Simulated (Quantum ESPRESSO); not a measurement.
# Li2O (Fm-3m): interpolated phonons against the q mesh, part 2 of 2

How many wavevectors do the phonons of Li2O (Fm-3m) need?

Quantum ESPRESSO 7.5; DFT LDA, scalar-relativistic, plane waves, PseudoDojo norm-conserving pseudopotentials.

So far, highest frequency (cm⁻¹): step 7 (interpolated phonon bands) 757; step 13 (q mesh 1×1×1) 742. The relaxed cell has a = 4.491 Å (conventional setting).

**16. Linear response on the mesh, q mesh 2×2×2**

Linear response treats each wavevector in the unit cell, with no supercell; the 2×2×2 mesh fixes the range of the force constants to be had.

It starts from a fresh copy of the ground state of step 4.

ph.in reads:

```
phonons
 &inputph
    prefix='x',
    outdir='./tmp',
    fildyn='x.dyn',
    tr2_ph=1.0d-18,
    epsil=.true.,
    ldisp=.true.,
    nq1=2,
    nq2=2,
    nq3=2,
 /
```

Command:

```bash
> OMP_NUM_THREADS=1 mpirun -n 4 ph.x -nk 4 -in ph.in > ph.out
```

It took 3.5 min on 4 MPI ranks of Arm Neoverse V1, shared host; 14 min of CPU time.

This step gave:

```
lowest mode on the q mesh (acoustic ones at the zone centre apart) : 263.9 cm⁻¹
```

Frequencies (cm⁻¹) at each irreducible wavevector; negative means imaginary. Frequencies by wavevector:

| q (fractions) | star | mode 1 | mode 2 | mode 3 | mode 4 | mode 5 | mode 6 | mode 7 | mode 8 | mode 9 |
| --- | --- | --- | --- | --- | --- | --- | --- | --- | --- | --- |
| 0 0 0 | 1 | 0.41 | 0.41 | 0.41 | 481 | 481 | 481 | 562.8 | 562.8 | 562.8 |
| 0 0 -0.5 | 4 | 289.2 | 289.2 | 438.2 | 482.8 | 482.8 | 508.6 | 508.6 | 589.3 | 595.1 |
| 0 -0.5 -0.5 | 3 | 263.9 | 307.6 | 307.6 | 386.3 | 386.3 | 488.7 | 619.8 | 619.8 | 756.8 |

**17. Force constants in real space, q mesh 2×2×2**

q2r.in reads:

```
 &input
    fildyn='x.dyn',
    zasr='simple',
    flfrc='x.fc',
 /
```

Command:

```bash
> q2r.x < q2r.in > q2r.out
```

Wall time 0.47 s (1 thread).

**18. Dispersion, q mesh 2×2×2**

matdyn.in reads:

```
 &input
    asr='simple',
    flfrc='x.fc',
    flfrq='x.freq',
    flvec='x.modes',
    q_in_band_form=.true.,
    q_in_cryst_coord=.true.,
 /
8
  0.0000000   0.0000000   0.0000000  12  ! GAMMA
 -0.0000000   0.5000000   0.5000000  12  ! X
 -0.0000000   0.6250000   0.3750000   1  ! U
 -0.3750000   0.3750000   0.0000000  12  ! K
  0.0000000   0.0000000   0.0000000  12  ! GAMMA
 -0.0000000   0.5000000   0.0000000  12  ! L
 -0.2500000   0.5000000   0.2500000  12  ! W
 -0.0000000   0.5000000   0.5000000   1  ! X
```

Command:

```bash
> matdyn.x -in matdyn.in > matdyn.out
```

Run time: 0.5 s. Hardware: 1 thread.

Matdyn.x, sum rule simple. Phonon branches along the path, in cm⁻¹:

| point | branch 1 | branch 2 | branch 3 | branch 4 | branch 5 | branch 6 | branch 7 | branch 8 | branch 9 |
| --- | --- | --- | --- | --- | --- | --- | --- | --- | --- |
| Γ | 0 | 0 | 0 | 481 | 481 | 563 | 563 | 563 | 742 |
| halfway | 200 | 200 | 358 | 436 | 436 | 439 | 593 | 593 | 741 |
| X | 264 | 308 | 308 | 386 | 386 | 489 | 620 | 620 | 757 |
| halfway | 265 | 320 | 329 | 382 | 398 | 480 | 613 | 620 | 746 |
| U | 271 | 352 | 368 | 379 | 423 | 457 | 594 | 620 | 718 |
| jump to K | 271 | 352 | 368 | 379 | 423 | 457 | 594 | 620 | 718 |
| halfway | 208 | 251 | 344 | 431 | 492 | 512 | 526 | 601 | 688 |
| Γ | 0 | 0 | 0 | 481 | 481 | 563 | 563 | 563 | 742 |
| halfway | 198 | 198 | 290 | 479 | 479 | 542 | 542 | 560 | 694 |
| L | 289 | 289 | 438 | 483 | 483 | 509 | 509 | 589 | 595 |
| halfway | 315 | 330 | 356 | 410 | 459 | 506 | 516 | 642 | 659 |
| W | 267 | 302 | 392 | 433 | 433 | 492 | 492 | 680 | 695 |
| halfway | 265 | 305 | 372 | 389 | 399 | 472 | 586 | 639 | 737 |
| X | 264 | 308 | 308 | 386 | 386 | 489 | 620 | 620 | 757 |

**19. Density of states, q mesh 2×2×2**

matdyn.in reads:

```
 &input
    asr='simple',
    flfrc='x.fc',
    dos=.true.,
    fldos='x.dos',
    nk1=17,
    nk2=17,
    nk3=17,
    deltaE=1.0,
 /
```

Command:

```bash
> matdyn.x -in matdyn.in > matdyn.out
```

It took 20 s on 1 thread.

The phonon density of states has structure finer than the step of the table below, so its rows give means over 20 cm⁻¹, whole bins alone (the curve runs from 0 to 755 cm⁻¹). Peaks (cm⁻¹: height): total 280.0: 0.0276, 305.0: 0.0251, 415.0: 0.0347, 465.0: 0.0334, 530.0: 0.0188, 620.0: 0.0195; Li 275.0: 0.0207, 305.0: 0.0159, 370.0: 0.00876, 480.0: 0.0156, 510.0: 0.0144, 530.0: 0.0171, 620.0: 0.0189; O 295.0: 0.00933, 415.0: 0.0219, 440.0: 0.0177, 465.0: 0.0187.

Tetrahedra. Phonon density of states against wavenumber; means over each step; values in 1/cm⁻¹/cell:

| wavenumber (cm⁻¹) | total | Li | O |
| --- | --- | --- | --- |
| 20 | 1.3e-5 | 3.8e-6 | 6.3e-6 |
| 40 | 6.4e-5 | 2.8e-5 | 3.5e-5 |
| 60 | 2.3e-4 | 1.1e-4 | 1.3e-4 |
| 80 | 4.4e-4 | 2.0e-4 | 2.4e-4 |
| 100 | 7.5e-4 | 3.5e-4 | 4.0e-4 |
| 120 | 0.00109 | 5.0e-4 | 5.8e-4 |
| 140 | 0.00160 | 7.4e-4 | 8.6e-4 |
| 160 | 0.00216 | 0.00100 | 0.00116 |
| 180 | 0.00294 | 0.00137 | 0.00157 |
| 200 | 0.00389 | 0.00182 | 0.00206 |
| 220 | 0.00517 | 0.00246 | 0.00272 |
| 240 | 0.00697 | 0.00339 | 0.00358 |
| 260 | 0.0114 | 0.00656 | 0.00483 |
| 280 | 0.0248 | 0.0176 | 0.00718 |
| 300 | 0.0212 | 0.0122 | 0.00902 |
| 320 | 0.0196 | 0.0120 | 0.00755 |
| 340 | 0.0115 | 0.00648 | 0.00501 |
| 360 | 0.0147 | 0.00735 | 0.00736 |
| 380 | 0.0178 | 0.00814 | 0.00963 |
| 400 | 0.0192 | 0.00709 | 0.0121 |
| 420 | 0.0312 | 0.0125 | 0.0186 |
| 440 | 0.0283 | 0.0131 | 0.0152 |
| 460 | 0.0305 | 0.0141 | 0.0163 |
| 480 | 0.0230 | 0.0143 | 0.00866 |
| 500 | 0.0156 | 0.0122 | 0.00338 |
| 520 | 0.0129 | 0.0116 | 0.00132 |
| 540 | 0.0157 | 0.0147 | 0.00100 |
| 560 | 0.0147 | 0.0143 | 3.6e-4 |
| 580 | 0.0162 | 0.0158 | 3.3e-4 |
| 600 | 0.0158 | 0.0154 | 4.4e-4 |
| 620 | 0.0178 | 0.0172 | 5.7e-4 |
| 640 | 0.0126 | 0.0119 | 6.6e-4 |
| 660 | 0.0107 | 0.00968 | 0.00101 |
| 680 | 0.0109 | 0.00947 | 0.00146 |
| 700 | 0.0113 | 0.00961 | 0.00167 |
| 720 | 0.0101 | 0.00824 | 0.00185 |
| 740 | 0.00657 | 0.00560 | 9.7e-4 |

**20. The two compared: q mesh 4x4x4 and q mesh 2x2x2**

Worked out from the results:

* root-mean-square difference on the path: 5 cm⁻¹
* largest difference on the path: 26.5 cm⁻¹

The two runs side by side. Further quantities:

| quantity | q mesh 4x4x4 | q mesh 2x2x2 |
| --- | --- | --- |
| CPU time (s, shared host) | 5400 | 860 |

**21. Phonons on a q mesh, q mesh 3×3×3**

Linear response treats each wavevector in the unit cell, with no supercell; the 3×3×3 mesh fixes the range of the force constants to be had.

It starts from a fresh copy of the ground state of step 4.

Edit ph.in of step 16 so:

```diff
@@ -8,5 +8,5 @@
     ldisp=.true.,
-    nq1=2,
-    nq2=2,
-    nq3=2,
+    nq1=3,
+    nq2=3,
+    nq3=3,
  /
```

Command:

```bash
> OMP_NUM_THREADS=1 mpirun -n 4 ph.x -nk 4 -in ph.in > ph.out
```

Wall time 10 min (4 MPI ranks).

This step gave:

```yaml
lowest_mode_on_the_q_mesh_acoustic_ones_at_the_zone_centre_apart: 242.4 cm⁻¹
```

Frequencies (cm⁻¹) at each irreducible wavevector; negative means imaginary. Frequencies by wavevector:

| q (fractions) | star | mode 1 | mode 2 | mode 3 | mode 4 | mode 5 | mode 6 | mode 7 | mode 8 | mode 9 |
| --- | --- | --- | --- | --- | --- | --- | --- | --- | --- | --- |
| 0 0 0 | 1 | 0.41 | 0.41 | 0.41 | 481 | 481 | 481 | 562.8 | 562.8 | 562.8 |
| 0 0 0.3333 | 8 | 242.4 | 242.4 | 357.9 | 481.6 | 481.6 | 527.3 | 527.3 | 561.9 | 665.8 |
| 0 0.3333 0.3333 | 6 | 245.6 | 245.6 | 363.4 | 423.1 | 425.4 | 425.4 | 606.2 | 606.2 | 750.9 |
| 0 0.3333 -0.3333 | 12 | 275.7 | 351.6 | 384.6 | 412.4 | 439.1 | 454.1 | 572.8 | 619 | 689.5 |

**22. Force constants in real space, q mesh 3×3×3**

q2r.in is that of step 17.

Command:

```bash
> q2r.x < q2r.in > q2r.out
```

Wall time 0.48 s (1 thread).

**23. Dispersion, q mesh 3×3×3**

matdyn.in reads:

```
 &input
    asr='simple',
    flfrc='x.fc',
    flfrq='x.freq',
    flvec='x.modes',
    q_in_band_form=.true.,
    q_in_cryst_coord=.true.,
 /
8
  0.0000000   0.0000000   0.0000000  12  ! GAMMA
 -0.0000000   0.5000000   0.5000000  12  ! X
 -0.0000000   0.6250000   0.3750000   1  ! U
 -0.3750000   0.3750000   0.0000000  12  ! K
  0.0000000   0.0000000   0.0000000  12  ! GAMMA
 -0.0000000   0.5000000   0.0000000  12  ! L
 -0.2500000   0.5000000   0.2500000  12  ! W
 -0.0000000   0.5000000   0.5000000   1  ! X
```

Command:

```bash
> matdyn.x -in matdyn.in > matdyn.out
```

Elapsed: 0.51 s, on 1 thread.

Matdyn.x, sum rule simple. Phonon branches along the path, in cm⁻¹:

| point | branch 1 | branch 2 | branch 3 | branch 4 | branch 5 | branch 6 | branch 7 | branch 8 | branch 9 |
| --- | --- | --- | --- | --- | --- | --- | --- | --- | --- |
| Γ | 0 | 0 | 0 | 481 | 481 | 563 | 563 | 563 | 742 |
| halfway | 191 | 191 | 341 | 441 | 444 | 444 | 594 | 594 | 746 |
| X | 263 | 311 | 311 | 394 | 394 | 500 | 616 | 616 | 753 |
| halfway | 267 | 323 | 329 | 388 | 407 | 492 | 610 | 616 | 742 |
| U | 274 | 355 | 370 | 375 | 431 | 471 | 590 | 615 | 713 |
| jump to K | 274 | 355 | 370 | 375 | 431 | 471 | 590 | 615 | 713 |
| halfway | 202 | 240 | 331 | 440 | 495 | 512 | 527 | 602 | 692 |
| Γ | 0 | 0 | 0 | 481 | 481 | 563 | 563 | 563 | 742 |
| halfway | 191 | 191 | 279 | 481 | 481 | 543 | 543 | 563 | 697 |
| L | 293 | 293 | 439 | 486 | 486 | 502 | 502 | 585 | 598 |
| halfway | 317 | 324 | 367 | 413 | 461 | 503 | 518 | 634 | 659 |
| W | 277 | 298 | 394 | 445 | 445 | 489 | 489 | 670 | 692 |
| halfway | 269 | 306 | 371 | 394 | 409 | 484 | 582 | 634 | 732 |
| X | 263 | 311 | 311 | 394 | 394 | 500 | 616 | 616 | 753 |

**24. Sums over the zone, q mesh 3×3×3**

matdyn.in reads:

```
 &input
    asr='simple',
    flfrc='x.fc',
    dos=.true.,
    fldos='x.dos',
    nk1=17,
    nk2=17,
    nk3=17,
    deltaE=1.0,
 /
```

Command:

```bash
> matdyn.x -in matdyn.in > matdyn.out
```

Wall time 20 s (1 thread).

Read from the output:

* zero-point energy per atom: 85.15 meV
* vibrational entropy at 300 K: 11.44 J/(mol atoms K)

The phonon density of states has structure finer than the step of the table below, so its rows give means over 20 cm⁻¹, whole bins alone (the curve runs from 0 to 750 cm⁻¹). Peaks (cm⁻¹: height): total 280.0: 0.0279, 305.0: 0.0263, 325.0: 0.0230, 420.0: 0.0343, 475.0: 0.0346, 505.0: 0.0229, 615.0: 0.0210; Li 280.0: 0.0209, 305.0: 0.0171, 485.0: 0.0156, 505.0: 0.0184, 530.0: 0.0169, 615.0: 0.0204, 690.0: 0.0107; O 295.0: 0.00971, 370.0: 0.00931, 420.0: 0.0213, 475.0: 0.0194.

Tetrahedra. Table of phonon density of states by wavenumber; means over each step; values in 1/cm⁻¹/cell:

| wavenumber (cm⁻¹) | total | Li | O |
| --- | --- | --- | --- |
| 20 | 1.4e-5 | 6.3e-6 | 7.5e-6 |
| 40 | 6.3e-5 | 2.9e-5 | 3.4e-5 |
| 60 | 2.6e-4 | 1.2e-4 | 1.4e-4 |
| 80 | 5.4e-4 | 2.5e-4 | 2.9e-4 |
| 100 | 8.6e-4 | 4.0e-4 | 4.6e-4 |
| 120 | 0.00129 | 6.0e-4 | 6.9e-4 |
| 140 | 0.00183 | 8.5e-4 | 9.8e-4 |
| 160 | 0.00249 | 0.00116 | 0.00133 |
| 180 | 0.00330 | 0.00155 | 0.00175 |
| 200 | 0.00434 | 0.00206 | 0.00228 |
| 220 | 0.00564 | 0.00272 | 0.00293 |
| 240 | 0.00745 | 0.00368 | 0.00377 |
| 260 | 0.0107 | 0.00582 | 0.00491 |
| 280 | 0.0237 | 0.0167 | 0.00700 |
| 300 | 0.0227 | 0.0136 | 0.00916 |
| 320 | 0.0199 | 0.0121 | 0.00780 |
| 340 | 0.00970 | 0.00565 | 0.00405 |
| 360 | 0.0129 | 0.00690 | 0.00601 |
| 380 | 0.0155 | 0.00791 | 0.00759 |
| 400 | 0.0155 | 0.00634 | 0.00919 |
| 420 | 0.0311 | 0.0120 | 0.0191 |
| 440 | 0.0306 | 0.0140 | 0.0166 |
| 460 | 0.0259 | 0.0136 | 0.0123 |
| 480 | 0.0294 | 0.0151 | 0.0143 |
| 500 | 0.0190 | 0.0140 | 0.00494 |
| 520 | 0.0132 | 0.0119 | 0.00139 |
| 540 | 0.0152 | 0.0142 | 9.5e-4 |
| 560 | 0.0141 | 0.0138 | 3.0e-4 |
| 580 | 0.0167 | 0.0164 | 3.8e-4 |
| 600 | 0.0172 | 0.0167 | 5.1e-4 |
| 620 | 0.0190 | 0.0183 | 6.8e-4 |
| 640 | 0.0110 | 0.0104 | 6.0e-4 |
| 660 | 0.00899 | 0.00802 | 9.7e-4 |
| 680 | 0.0111 | 0.00953 | 0.00154 |
| 700 | 0.0111 | 0.00939 | 0.00175 |
| 720 | 0.00986 | 0.00791 | 0.00194 |
| 740 | 0.00721 | 0.00591 | 0.00130 |

**25. The two compared: q mesh 4x4x4 and q mesh 3x3x3**

Numbers from this step:

```yaml
root_mean_square_difference_on_the_path: 3.3 cm⁻¹
largest_difference_on_the_path: 11.3 cm⁻¹
```

The two runs side by side. Further quantities:

| quantity | q mesh 4x4x4 | q mesh 3x3x3 |
| --- | --- | --- |
| CPU time (s, shared host) | 5400 | 2500 |

**26. Results**

```
space group after relaxation                                       : Fm-3m
volume per atom                                                    : 7.55 Å³
gap on the k-mesh                                                  : 4.98 eV
highest optical zone-centre mode (no LO-TO term)                   : 562.8 cm⁻¹
lowest optical zone-centre mode                                    : 481.0 cm⁻¹
highest mode moved by the LO-TO term                               : 741.9 cm⁻¹
mean high-frequency dielectric constant                            : 2.90
largest Born charge in size (third of the trace)                   : 1.78 e
mean static dielectric constant                                    : 6.89
q mesh                                                             : 4×4×4
lowest mode on the q mesh (acoustic ones at the zone centre apart) : 193.1 cm⁻¹
zero-point energy per atom                                         : 85.2 meV
heat capacity at 300 K                                             : 16.9 J/(mol atoms K)
vibrational entropy at 300 K                                       : 11.4 J/(mol atoms K)
imaginary modes on the q mesh                                      : none
```

In words: On the path the q mesh 1x1x1 and the q mesh 4x4x4 part by 61.5 cm⁻¹ in the root mean square and 202 cm⁻¹ at most; the first costs 4 % of the second's CPU time. On the path the q mesh 2x2x2 and the q mesh 4x4x4 part by 5.0 cm⁻¹ in the root mean square and 26 cm⁻¹ at most; the first costs 16 % of the second's CPU time. On the path the q mesh 3x3x3 and the q mesh 4x4x4 part by 3.3 cm⁻¹ in the root mean square and 11 cm⁻¹ at most; the first costs 46 % of the second's CPU time. The two densest meshes still part, so the bands between solved points are not converged. Each mesh is exact only on its own points: even meshes hold the zone-boundary points at one half, odd ones interpolate them. Li2O (Fm-3m) is dynamically stable on the 4×4×4 mesh; its spectrum reaches 757 cm⁻¹. At the LDA level the optical modes of Li2O (Fm-3m) at the zone centre (no LO-TO term) run from 481 to 563 cm⁻¹. Along the directions run, the highest mode that the macroscopic field moves lies at 742 cm⁻¹. Lattice motion raises the mean dielectric constant from 2.897 to 6.890. The Born charge of O is -1.778 e against a formal charge of -2, somewhat under it. Of the 6 optical modes, 3 are infrared active alone and 3 are Raman active alone; inversion symmetry keeps the two sets apart. These are harmonic frequencies at zero temperature: anharmonic shifts and linewidths and thermal expansion are left out.

Calculation against experiment:

| quantity | measured | LDA PseudoDojo norm-conserving, Quantum ESPRESSO |
| --- | --- | --- |
| Raman mode, T2g (cm⁻¹) | 520 | 563 (+8.2 %) |

Measured values from arxiv:2306.08735 (2023).

How well it matches: The Raman mode is off by +8.2 %: a clear miss. The grades are ours: good and fair within 3 and 7 % for the Raman mode. Zero-point motion and thermal expansion are not in the computed Raman mode. Limits of convergence are named above.

[Host names and launcher messages were left out of these logs when they were recorded.]

[Logs are printed without paths, hosts, clocks, repeated set-up lines and the standing remarks that a program may print on its own settings, such as how far it seeks lower states.]

[Hosts, paths, dates, database ids (printed as entryN), source tags and the programs' standing remarks are cut or masked in the printed files.]
